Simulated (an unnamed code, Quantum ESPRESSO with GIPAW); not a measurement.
# Cd(OH)2: reducing one 17O shielding tensor by hand

A GIPAW calculation (PBEsol, plane-wave PAW, Quantum ESPRESSO with GIPAW in a patched development version; no macroscopic shape term) gives this shielding tensor, in ppm and Cartesian axes, for one O site of Cd(OH)2 (atom 2; hydroxyl; 4 neighbours; site symmetry 1):

```
    233.95        0.10       -0.44
      0.11      242.10        0.08
      0.51        0.12      254.48
```

The cell is the C2 form of a database entry, atoms relaxed, static and at 0 K.

**Task.** Find the isotropic shielding, the principal values, span and skew, and the reduced anisotropy and asymmetry.

1. The isotropic value is a third of the trace: (233.95 + 242.10 + 254.48) / 3 = 243.5 ppm.

2. Line positions depend to first order on the symmetric part alone, (σ + σᵀ)/2. The antisymmetric part, at most 0.5 ppm here, drops out. Less the isotropic value, the symmetric part is

```
     -9.56        0.11        0.04
      0.11       -1.41        0.10
      0.04        0.10       10.97
```

3. For this traceless matrix D, let p = tr(D²)/6 = 35.63 and q = det(D)/2 = 73.92. With φ = arccos(q / p^(3/2)) / 3 = 23.22°, the eigenvalues are 2√p cos(φ + 120°·m): 11.0, -1.4 and -9.6. So σ11 = 233.9, σ22 = 242.1 and σ33 = 254.5 ppm.

4. Span Ω = σ33 − σ11 = 20.5 ppm. Skew κ = 3(σ_iso − σ22)/Ω = 0.21.

5. In the Haeberlen order, zz is the value farthest from σ_iso (254.5), yy the nearest (242.1). The reduced anisotropy is σ_zz − σ_iso = 11.0 ppm and η = (σ_yy − σ_xx)/(σ_zz − σ_iso) = 0.74.

6. From the shielding alone, a static powder pattern of a rigid site is 20.5 ppm wide, with its peak 12.4 ppm from the most shielded edge; the quadrupolar coupling of this nucleus reshapes it and can swamp it.

Measured cost of this study's runs, whether or not they are used above (PBEsol, CdH2O2, 5 atoms, k-mesh 6×6×4, cutoff 55 Ry), all on 4 MPI ranks of Arm Neoverse V2, shared host:

| program | run | wall time |
| --- | --- | --- |
| Quantum ESPRESSO's pw.x | SCF | 31 s |
| Quantum ESPRESSO's gipaw.x | NMR shieldings | 2.9 min |

Each time is that of one step. Some steps read the files of earlier runs, which need not all be listed here.

[Banner, clock, file and message-heading lines were taken out of the pw.x and gipaw.x logs.]

[Logs are printed without paths, hosts, clocks, repeated set-up lines and the standing remarks that a program may print on its own settings, such as how far it seeks lower states.]

[Hosts, paths, dates, database ids (printed as entryN), source tags and the programs' standing remarks are cut or masked in the printed files.]

[This study's Quantum ESPRESSO runs used a patched development version (8.0dev).]
